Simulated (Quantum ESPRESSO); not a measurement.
Records of electronic-structure calculations.

**λ and ρ(T) of Pb (Fm-3m) from pw.x, ph.x and EPW**

Symmetry: Fm-3m, No. 225, cubic system. Conventional cell: a = 4.878 Å, b = 4.878 Å, c = 4.878 Å, α = 90.00°, β = 90.00°, γ = 90.00°. Nearest to Pb lie 12 Pb at 3.45 Å.

```yaml
method: DFT LDA, scalar-relativistic, plane waves, PseudoDojo 0.4.1 norm-conserving pseudopotentials
program: Quantum ESPRESSO 7.5
settings_of_one_run: cutoff 761.9 eV, cold occupations, smearing width 0.2721 eV, n Wannier 4, projections Pb: s;p, frozen window top 5 eV over the Fermi level, coarse k mesh 12×12×12, 4×4×4 q-mesh, 16×16×16 k-mesh, fine q mesh 24×24×24, fine mesh 48×48×48, delta width 0 eV; 0 is adaptive, window 0.32 eV, temperatures (150, 200, 273, 300, 400, 500) K
cost: 12 runs, 2.1 h in all on 8 MPI ranks of Arm Neoverse N1, shared host (the runs of this entry)
notes: The last refinement of the mesh moved the resistivity by 5 %, so it is not converged, and no rank of the meshes against a measured value means much. Between 150 and 500 K the resistivity rises by a factor of 3.66, against 3.33 for a straight line through the origin. Spin–orbit coupling is left out, though Pb is heavy. The q mesh of ph.x (4×4×4), the k mesh and smearing of the ground state (16×16×16) and EPW’s coarse k mesh (12×12×12) were not varied. Only scattering by harmonic phonons counts; impurities, grain boundaries and thermal expansion are left out, and μ* is typed.
wannier_functions_band_error: 4 functions; 8 meV r.m.s.
coupling_constant_lambda_fine_k_20x20x20_q_10x10x10_width_0p15_ev_window_0p61_ev: 1.05
omega_log: 5.78 meV
tc_at_mu_star_0p13_allen_dynes: 4.6 K
resistivity_at_300_k_24x24x24: 8.52 μΩ cm
resistivity_at_300_k_32x32x32: 8.94 μΩ cm
resistivity_at_300_k_40x40x40: 9.08 μΩ cm
resistivity_at_300_k_48x48x48: 9.57 μΩ cm
```

[The logs of pw.x and epw.x are selected lines.]

[Logs are printed without paths, hosts, clocks, repeated set-up lines and the standing remarks that a program may print on its own settings, such as how far it seeks lower states.]

[Hosts, paths, dates, database ids (printed as entryN), source tags and the programs' standing remarks are cut or masked in the printed files.]
